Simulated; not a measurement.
# AlPt (Pm-3m): phonons and vibrational spectra, part 2 of 2

Wanted: phonon frequencies of AlPt (Pm-3m) and what follows from them.

DFT PBEsol, scalar-relativistic, plane waves, PAW; PAW set soft_1.

So far. Step 3 (Relaxing to small forces for the phonons): The forces vanish by symmetry and the pressure is 0.000 GPa, within the tolerances set. The cell now holds 14.33 Å³/atom. The relaxed cell has a = 3.060 Å (conventional setting).

### Step 4. Modes at Γ

The zone centre comes first: it holds the modes that light can see, as far as symmetry allows. No field response is asked, since the mesh shows no gap.

Contents of input.yaml:

```yaml
crystal:
  lattice:
    - [3.0602009801, 0.0, 0.0]
    - [0.0, 3.0602009801, 0.0]
    - [0.0, 0.0, 3.0602009801]
  atoms:
    - { symbol: Al, position: [0.0, 0.0, 0.0] }
    - { symbol: Pt, position: [0.5, 0.5, 0.5] }
kpoints:
  mp_grid: { grid: [16, 16, 16] }
hamiltonian:
  xc: pbesol
  pseudopotentials: { kind: paw, paw: { folder: soft_1 }, xc_functional: pbe }
scf:
  occupations: { method: methfessel_paxton, width: 0.2 }
output:
  eigenvalues: true
phonons:
  method: dfpt
```

Run with:

```
> dft run input.yaml --threads 4 --pin off --max-ram 10240MiB --backend cpu --events-out ev --progress --plain --runs-dir out
```

Numbers of over 12 decimals in the logs are rounded to 6 here.

Output:

```text
[...]
Crystal: 2 atoms, lattice volume = 28.658 Å³
Basis set: ecut = 420 eV, 587 PW (Γ), exchange–correlation on 48×48×48 points (8 copies of the dense FFT grid, shifted against one another)
Bands: 15, of which v1, the nominal top of the filled ones, is band 11 counted from 1 (10 counted from 0)
Symmetry: 48 space group operations
k-points: 405 of 4096 (irreducible under 8 space group operations, time reversal used)
[...]
SCF iter   1: F=—  HF=-12912.590214 eV  |F-HF|=—  |Δ(HF+E_count)|=         —  Δρ=9.40e-2  dr2=3.04e0  ethr=3.10e-3  ⟨swp⟩=4.1  Hψ=27680  notcnv=0
[...]
SCF iter   8: F=-12911.803575 eV  HF=-12911.803575 eV  |F-HF|=5.46e-12  |Δ(HF+E_count)|=  2.00e-11  S|Δr|=    0.00e0  Δρ=3.34e-8  dr2=3.51e-13  ethr=1.00e-12  ⟨swp⟩=6.0  Hψ=24433  notcnv=0
SCF 1 converged in 8 iterations: F = -12911.803575 eV  dr2 = 3.51e-13
[...]
DFPT response loops at Γ: preconditioner auto → Kerker (q_TF=auto, 2.591 Å⁻¹) (partly filled bands, converged f_vac=0.000); β = 1.00, the filter's whole step (`scf.mixing.beta` (0.50) is not read by the response loops under this deck's `scf.mixing.preconditioner`; to damp them name `kerker` or `kerker_dos`, under which they read `scf.mixing.beta`, and type it under 1.00, their step now; both keys bind the ground state too); Broyden in place of MSR1
SCF converged after 8 iterations
[...]
Free energy (F): -12911.803575 eV
[...]
Internal energy: -12911.804910 eV  (E = F + TS)
E sigma→0 (E₀):  -12911.803909 eV
Entropy (-TS):   0.001334 eV (0.667 meV/atom)
Fermi energy:    17.445589 eV
[...]
--- Band table (eV; the first three rows and the last of 405) ---
  k-point 0: bands = [... 7 lower, 14.7399, 14.7399, 14.7399, 21.3494, 21.3494, 21.3494, 26.5510, 26.5510]
  k-point 1: bands = [... 7 lower, 14.6647, 14.6647, 14.7475, 20.8991, 21.4850, 21.4850, 26.4036, 26.7797]
  k-point 2: bands = [... 7 lower, 14.4629, 14.4629, 14.7695, 19.9043, 21.8679, 21.8679, 26.0050, 27.0067]
  k-point 404: bands = [... 7 lower, 16.1057, 16.1057, 18.1769, 19.1731, 19.1731, 19.1731, 22.4242, 23.6468]
--- Phonons (Γ-DFPT): 2 representative perturbations + reference, on 405 of 4096 k-points (Σ response iterations 7) ---
  k mesh reduced under 8 symmetry operations, with k and −k counted as one. Each operation leaves every solved perturbation unchanged. A smaller set is not used because it would not reduce the number of displacements times k-points to solve
  ASR residual: 3.669e-5 → 0.000e0 eV/Å²; symmetrization residual: 5.218e-7 eV/Å²
  ASR residual per site (eV/Å²): 2.00e-6 3.67e-5
  Γ frequencies (cm⁻¹): 0.00 0.00 0.00 223.97 223.97 223.97
  non-analytic LO–TO correction: not included (Born effective charges unavailable; polar crystals: no LO–TO splitting at Γ)
```

Elapsed: 8.1 s, on 4 threads of Intel Xeon Platinum 8488C (Sapphire Rapids), shared host; peak memory 0.77 GiB; 29 s of CPU time.

This step gave:

```
sum-rule residual before enforcement                    : 3.67e-5 eV/Å²
point group                                             : m-3m
highest optical mode at the zone centre (no LO-TO term) : 224.0 cm⁻¹
lowest optical zone-centre mode                         : 224.0 cm⁻¹
```

Patterns of degenerate modes are one choice out of their space. The modes at Γ (shares of kinetic energy by element, %):

| mode | frequency (cm⁻¹) | symmetry | Al % | Pt % |
| --- | --- | --- | --- | --- |
| 1 | 0.0 | acoustic | 12 | 88 |
| 2 | 0.0 | acoustic | 12 | 88 |
| 3 | 0.0 | acoustic | 12 | 88 |
| 4 | 224.0 | T1u | 88 | 12 |
| 5 | 224.0 | T1u | 88 | 12 |
| 6 | 224.0 | T1u | 88 | 12 |

Displacements in mode 5 (224.0 cm⁻¹), the largest set to 1:
```
Al1  0.00  1.00 -0.49
Pt2  0.00 -0.14  0.07
```

Before it was imposed, the acoustic sum rule was missed by 3.7e-5 eV/Å². Small misses are needed for a sound result but don't prove that mesh and cutoff are converged. The lowest optical mode is real, 224 cm⁻¹.

### Step 5. The dispersion

Stability and thermal properties need the whole zone. Linear response on a 4×4×4 q mesh gives force constants as far as a supercell of that size would.

Edit input.yaml of step 4 so:

```diff
@@ -19 +19,8 @@
   method: dfpt
+  qmesh: [4, 4, 4]
+  temperatures: { t_max: 1000, t_step: 50 }
+  qpath:
+    path:
+      - [[0.0, 0.0, 0.0], [0.0, 0.5, 0.0], [0.5, 0.5, 0.0], [0.0, 0.0, 0.0], [0.5, 0.5, 0.5], [0.0, 0.5, 0.0]]
+      - [[0.5, 0.5, 0.5], [0.5, 0.5, 0.0]]
+    npoints: 10
```

Output:

```text
[...]
Crystal: 2 atoms, lattice volume = 28.658 Å³
Basis set: ecut = 420 eV, 587 PW (Γ), exchange–correlation on 48×48×48 points (8 copies of the dense FFT grid, shifted against one another)
Bands: 15, of which v1, the nominal top of the filled ones, is band 11 counted from 1 (10 counted from 0)
Symmetry: 48 space group operations
k-points: 165 of 4096
[...]
SCF iter   1: F=—  HF=-12912.590213 eV  |F-HF|=—  |Δ(HF+E_count)|=         —  Δρ=9.40e-2  dr2=3.04e0  ethr=3.10e-3  ⟨swp⟩=4.2  Hψ=11320  notcnv=0
[...]
SCF iter   8: F=-12911.803575 eV  HF=-12911.803575 eV  |F-HF|=3.64e-12  |Δ(HF+E_count)|=  2.36e-11  S|Δr|=    0.00e0  Δρ=3.34e-8  dr2=3.51e-13  ethr=1.00e-12  ⟨swp⟩=6.2  Hψ=10033  notcnv=0
SCF 1 converged in 8 iterations: F = -12911.803575 eV  dr2 = 3.51e-13
[...]
phonons: the bands overlap, so this run is a metal and interpolates without the dipole-dipole term. If the crystal is really an insulator or semiconductor, its LO-TO splitting is missing
NSCF: frozen V_eff on 165 k-points
[...]
DFPT response loops at q = (0, 0, 0) (fractional): preconditioner auto → Kerker (q_TF=auto, 2.591 Å⁻¹) (partly filled bands, converged f_vac=0.000); β = 1.00, the filter's whole step (`scf.mixing.beta` (0.50) is not read by the response loops under this deck's `scf.mixing.preconditioner`; to damp them name `kerker` or `kerker_dos`, under which they read `scf.mixing.beta`, and type it under 1.00, their step now; both keys bind the ground state too); Broyden in place of MSR1
[...]
SCF converged after 8 iterations
[...]
Free energy (F): -12911.803575 eV
[...]
Internal energy: -12911.804910 eV  (E = F + TS)
E sigma→0 (E₀):  -12911.803909 eV
Entropy (-TS):   0.001334 eV (0.667 meV/atom)
Fermi energy:    17.445589 eV
[...]
--- Band table (eV; the first three rows and the last of 165) ---
  k-point 0: bands = [... 7 lower, 14.7399, 14.7399, 14.7399, 21.3494, 21.3494, 21.3494, 26.5510, 26.5510]
  k-point 1: bands = [... 7 lower, 14.6647, 14.6647, 14.7475, 20.8991, 21.4850, 21.4850, 26.4036, 26.7797]
  k-point 2: bands = [... 7 lower, 14.4629, 14.4629, 14.7695, 19.9043, 21.8679, 21.8679, 26.0050, 27.0067]
  k-point 164: bands = [... 7 lower, 16.1057, 16.1057, 18.1769, 19.1731, 19.1731, 19.1731, 22.4242, 23.6468]
--- Phonons (Γ-DFPT): 2 representative perturbations + reference (Σ response iterations 6) ---
  ASR residual: 4.135e-5 → 0.000e0 eV/Å²; symmetrization residual: 2.182e-6 eV/Å²
  ASR residual per site (eV/Å²): 2.75e-6 4.14e-5
  Γ frequencies (cm⁻¹): 0.00 0.00 0.00 223.97 223.97 223.97
--- Phonons (arbitrary-q DFPT): 10 irreducible q on the 4×4×4 mesh ---
  q = [0.0000, 0.0000, 0.0000] (star 1, of the zone-centre solve; hermiticity 9.98e-7, symmetrization 2.57e-12): -0.00 -0.00 0.00 223.97 223.97 223.97
  q = [0.0000, 0.0000, 0.2500] (star 6, 4 solved perturbations in 4032 linear systems a pass and spin channel, the states on 1296 of 4096 k-point pairs; hermiticity 1.18e-7, symmetrization 1.19e-12): 52.52 52.52 77.42 234.02 234.02 295.63
[...]
q = [0.0000, 0.2500, -0.5000] (star 12, 6 solved perturbations on 1296 of 4096 k-point pairs; hermiticity 3.80e-7, symmetrization 6.65e-15): 33.59 53.61 91.89 232.32 267.66 319.10
[...]
sum rule: each row above includes the acoustic sum rule's correction from the zone centre's row sums; it moved no ω² by more than (0.24 cm⁻¹)²
  mesh force constants: q→R imaginary residual 2.92e-18; ASR residual 4.135e-5 → 0.000e0 eV/Å²; symmetrization residual 4.441e-15 eV/Å²
  interpolated dispersion: 62 rows × 6 modes
  density of states and harmonic sums: on the 20×20×20 q-mesh, interpolated from the force constants of a 4×4×4 supercell (no non-analytic term)
  largest difference from the sums on the solved wave vectors: F 2.90e-2 eV, S 4.05e-5 and C_V 1.16e-5 eV/K
  zero-point energy: 0.060033 eV/cell   skipped modes (ω ≤ 0): 31, of them read as no rigid motion or as one in doubt: 28 (1.005e-1 modes/cell left out, lowest -30.08 cm⁻¹)   left out of the sums: 1.68e-2 of the cell's modes: C_V's classical limit lies that fraction below 3 k_B per atom; for a crystal, a wire or a layer, F and S can be off by more, and a phonons.interpolated_qmesh denser along its periods is the remedy for the sampling
```

Wall time 4.1 min (4 threads); peak memory 2.3 GiB.

This step gave:

* sum-rule residual before enforcement: 4.14e-5 eV/Å²
* lowest frequency on the path: -30.08 cm⁻¹
* highest frequency on the path or at a solved wavevector: 352.5 cm⁻¹
* lowest mode on the q mesh (acoustic modes at Γ apart): -26.45 cm⁻¹

Frequencies (cm⁻¹) solved at each irreducible wavevector; negative means imaginary. Frequencies by wavevector, by row:

| q in reciprocal lattice units | star | mode 1 | mode 2 | mode 3 | mode 4 | mode 5 | mode 6 |
| --- | --- | --- | --- | --- | --- | --- | --- |
| 0 0 0 | 1 | 0 | 0 | 0 | 224 | 224 | 224 |
| 0 0 0.25 | 6 | 52.5 | 52.5 | 77.4 | 234 | 234 | 295.6 |
| 0 0 -0.5 | 3 | 52.3 | 52.3 | 117.7 | 247.3 | 247.3 | 352.5 |
| 0 0.25 0.25 | 12 | -26.4 | 59.9 | 74.9 | 232.1 | 259.1 | 305.5 |
| 0 0.25 -0.5 | 12 | 33.6 | 53.6 | 91.9 | 232.3 | 267.7 | 319.1 |
| 0 -0.5 -0.5 | 3 | 44.2 | 60.8 | 60.8 | 217.7 | 284.9 | 284.9 |
| 0.25 0.25 0.25 | 8 | 21.5 | 21.5 | 68.6 | 264.9 | 264.9 | 286.5 |
| 0.25 0.25 -0.5 | 12 | 16.2 | 23.8 | 80.1 | 255 | 272.5 | 304.6 |
| 0.25 -0.5 -0.5 | 6 | 38 | 70.8 | 70.8 | 260.9 | 291.8 | 291.8 |
| -0.5 -0.5 -0.5 | 1 | 76.7 | 76.7 | 76.7 | 298.2 | 298.2 | 298.2 |

Interpolated from a 4×4×4 q mesh. The phonon branches at the labelled points (cm⁻¹):

| point | branch 1 | branch 2 | branch 3 | branch 4 | branch 5 | branch 6 |
| --- | --- | --- | --- | --- | --- | --- |
| Γ | 0 | 0 | 0 | 224 | 224 | 224 |
| halfway | 52 | 52 | 77 | 234 | 234 | 296 |
| X | 52 | 52 | 118 | 247 | 247 | 352 |
| halfway | 34 | 54 | 92 | 232 | 268 | 319 |
| M | 44 | 61 | 61 | 218 | 285 | 285 |
| halfway | -26 | 60 | 75 | 232 | 259 | 306 |
| Γ | 0 | 0 | 0 | 224 | 224 | 224 |
| halfway | 22 | 22 | 69 | 265 | 265 | 286 |
| R | 77 | 77 | 77 | 298 | 298 | 298 |
| halfway | 16 | 24 | 80 | 255 | 272 | 305 |
| X | 52 | 52 | 118 | 247 | 247 | 352 |
| jump to R | 77 | 77 | 77 | 298 | 298 | 298 |
| halfway | 38 | 71 | 71 | 261 | 292 | 292 |
| M | 44 | 61 | 61 | 218 | 285 | 285 |

The phonon branches as a text plot (rows in cm⁻¹):

```
    345 |      ****                                    ***
    329 |     *    *                                  *
    313 |    *      *      ***                       *
    297 |   *        **  **   *             *********     ****
    281 |           *******          ********    ***       ** ***
    265 |          *       *** *        *          ****      *
    249 |  *  *****           * *   ****            ******
    233 |*****     **     ******** **                         **
    217 |*           *****       **                             *
    201 |
    185 |
    169 |
    153 |
    137 |
    121 |      ***                                      **
    105 |     *   **                                  **
     89 |    *      *                                *
     74 |   *        **  *******    *****   *********     ****
     58 |  ********** ***********        ****     *     ** *  ***
     42 | **      ******* *     *  *               *  **    *****
     26 |**                      *   ******         ***
     10 |*                 **      **               *
     -6 |                        **
    -22 |                    ****
         Γ      X      M          Γ            R        X|R     M
```

Tetrahedra on a 20×20×20 mesh, mean over bins of 5 cm-1. Interpolated from a 4×4×4 q mesh. The phonon density of states by wavenumber; read off at these points:

| wavenumber (cm⁻¹) | phonon density of states (1/cm⁻¹/cell) |
| --- | --- |
| -32 | 0 |
| -22 | 0.00275 |
| -12 | 0.00328 |
| -2 | 0.00395 |
| 8 | 0.00508 |
| 18 | 0.00958 |
| 28 | 0.0444 |
| 32 | 0.0502 |
| 42 | 0.0432 |
| 52 | 0.0585 |
| 62 | 0.0157 |
| 72 | 0.0537 |
| 82 | 0.0204 |
| 92 | 0.0105 |
| 102 | 0.00621 |
| 112 | 0.0029 |
| 122 | 0 |
| 132 | 0 |
| 142 | 0 |
| 152 | 0 |
| 168 | 0 |
| 178 | 0 |
| 188 | 0 |
| 198 | 0 |
| 208 | 0 |
| 218 | 6.8e-4 |
| 228 | 0.0177 |
| 238 | 0.0435 |
| 242 | 0.0480 |
| 248 | 0.0393 |
| 258 | 0.0297 |
| 268 | 0.0279 |
| 278 | 0.0266 |
| 292 | 0.0442 |
| 302 | 0.0240 |
| 312 | 0.0155 |
| 322 | 0.00913 |
| 332 | 0.00581 |
| 342 | 0.00331 |
| 352 | 2.4e-4 |

The partial phonon density of states has structure finer than the step of the table below, so its rows give means over 10 cm⁻¹, whole bins alone (the curve runs from -40.1 to 372 cm⁻¹). Peaks (cm⁻¹: height): Al 242.7: 0.0443, 294.5: 0.0386; Pt 53.3: 0.0496, 74.0: 0.0495.

Phonopy on the run's constants, 19x19x19 mesh, Gaussian sigma 2.9 cm-1. Interpolated from a 4×4×4 q mesh. The partial phonon density of states by wavenumber; means over each step; values in 1/cm⁻¹/cell:

| wavenumber (cm⁻¹) | Al | Pt |
| --- | --- | --- |
| -30 | 1.2e-4 | 0.00125 |
| -20 | 3.3e-4 | 0.00356 |
| -10 | 2.4e-4 | 0.00255 |
| 0 | 1.0e-4 | 0.00128 |
| 10 | 4.3e-4 | 0.00587 |
| 20 | 7.5e-4 | 0.0201 |
| 30 | 0.00121 | 0.0429 |
| 40 | 0.00110 | 0.0424 |
| 50 | 9.9e-4 | 0.0473 |
| 60 | 8.2e-4 | 0.0286 |
| 70 | 0.00133 | 0.0402 |
| 80 | 9.2e-4 | 0.0310 |
| 90 | 4.7e-4 | 0.0121 |
| 100 | 2.3e-4 | 0.00703 |
| 110 | 7.4e-5 | 0.00376 |
| 120 | 6.7e-6 | 6.2e-4 |
| 130 | 0 | 1.8e-6 |
| 140 | 0 | 0 |
| 150 | 0 | 0 |
| 160 | 0 | 0 |
| 170 | 0 | 0 |
| 180 | 0 | 0 |
| 190 | 0 | 0 |
| 200 | 0 | 0 |
| 210 | 1.1e-4 | 0 |
| 220 | 0.00482 | 1.1e-4 |
| 230 | 0.0257 | 8.6e-4 |
| 240 | 0.0422 | 0.00127 |
| 250 | 0.0348 | 0.00126 |
| 260 | 0.0280 | 0.00113 |
| 270 | 0.0260 | 0.00109 |
| 280 | 0.0261 | 0.00107 |
| 290 | 0.0331 | 9.7e-4 |
| 300 | 0.0300 | 7.2e-4 |
| 310 | 0.0173 | 3.6e-4 |
| 320 | 0.0106 | 1.8e-4 |
| 330 | 0.00661 | 8.2e-5 |
| 340 | 0.00395 | 2.9e-5 |
| 350 | 0.00145 | 3.4e-6 |
| 360 | 4.9e-5 | 0 |

Second derivatives of the energy by pair, one row for each kind of neighbour of each atom listed. Each entry sums the pair over the periodic images of the supercell that the q mesh stands for, and in a polar crystal it holds the long-range dipole part too. Force constants by pair, by row:

| atom | neighbour | distance (Å) | third of the trace (eV/Å²) | along the pair's line (eV/Å²) |
| --- | --- | --- | --- | --- |
| Al1 | itself | 0 | 7.163 | – |
| Al1 | Pt | 2.65 | -0.4927 | -1.915 |
| Al1 | Al | 3.06 | -0.1689 | -0.9267 |
| Al1 | Al | 4.328 | -0.043 | -0.2285 |
| Al1 | Pt | 5.075 | -0.0138 | -0.0157 |
| Al1 | Al | 5.3 | -0.1448 | -0.422 |
| Al1 | Al | 6.12 | 8.00e-4 | -0.0236 |
| Al1 | Pt | 6.67 | -0.005 | -0.015 |
| Al1 | Al | 6.843 | -0.0063 | -0.0126 |
| Pt2 | itself | 0 | 3.832 | – |
| Pt2 | Al | 2.65 | -0.4927 | -1.915 |
| Pt2 | Pt | 3.06 | 0.0305 | -1.068 |
| Pt2 | Pt | 4.328 | -0.0373 | -0.2675 |
| Pt2 | Al | 5.075 | -0.0138 | -0.0157 |
| Pt2 | Pt | 5.3 | 0.0221 | 0.1265 |
| Pt2 | Pt | 6.12 | 0.3427 | 1.087 |
| Pt2 | Al | 6.67 | -0.005 | -0.015 |
| Pt2 | Pt | 6.843 | -0.0323 | -0.0347 |

Symmetry leaves 10 wavevectors to solve. The lowest mode among them, the acoustic zeros apart, lies at q = (0, 0.25, 0.25) and is imaginary, 26.4i cm⁻¹, so the energy falls along it. Between them the interpolated path dips to 30i cm⁻¹.

### Step 6. What came out

| Quantity | Value |
| --- | --- |
| space group after relaxation (within 0.01 Å) | Pm-3m |
| volume per atom | 14.3 Å³ |
| electronic character | no gap on this mesh |
| highest optical mode at the zone centre (no LO-TO term) | 224 cm⁻¹ |
| lowest optical zone-centre mode | 224 cm⁻¹ |
| lowest mode on the q mesh (acoustic modes at Γ apart) | -26.4 cm⁻¹ |
| highest frequency on the path or at a solved wavevector | 352 cm⁻¹ |
| imaginary modes on the 4×4×4 q mesh | yes |

What this shows: Modes are clearly imaginary (beyond 10i cm⁻¹) at 1 of the 10 irreducible wavevectors, most at q = (0, 0.25, 0.25) (26.4i cm⁻¹), so this structure is not a minimum of the energy. The optical modes at Γ form one degenerate level at 224 cm⁻¹. The highest mode in this list at Γ, 224.0 cm⁻¹, is mostly motion of Al (88 % of the kinetic energy). With no gap, or one that is small against the smearing, the frequencies hang on the k mesh and the smearing, most of all near Kohn anomalies. The phonon runs are without spin polarisation, although the cell has an odd electron count. Spin-orbit coupling is left out, which can matter for the heavy elements here. The PAW files were made for PBE and serve the other functionals too. These are harmonic frequencies at zero temperature: anharmonic shifts, linewidths and thermal expansion are left out.

[Logs are printed without paths, hosts, clocks, repeated set-up lines and the standing remarks that a program may print on its own settings, such as how far it seeks lower states.]

[Hosts, paths, dates, database ids (printed as entryN), source tags and the programs' standing remarks are cut or masked in the printed files.]
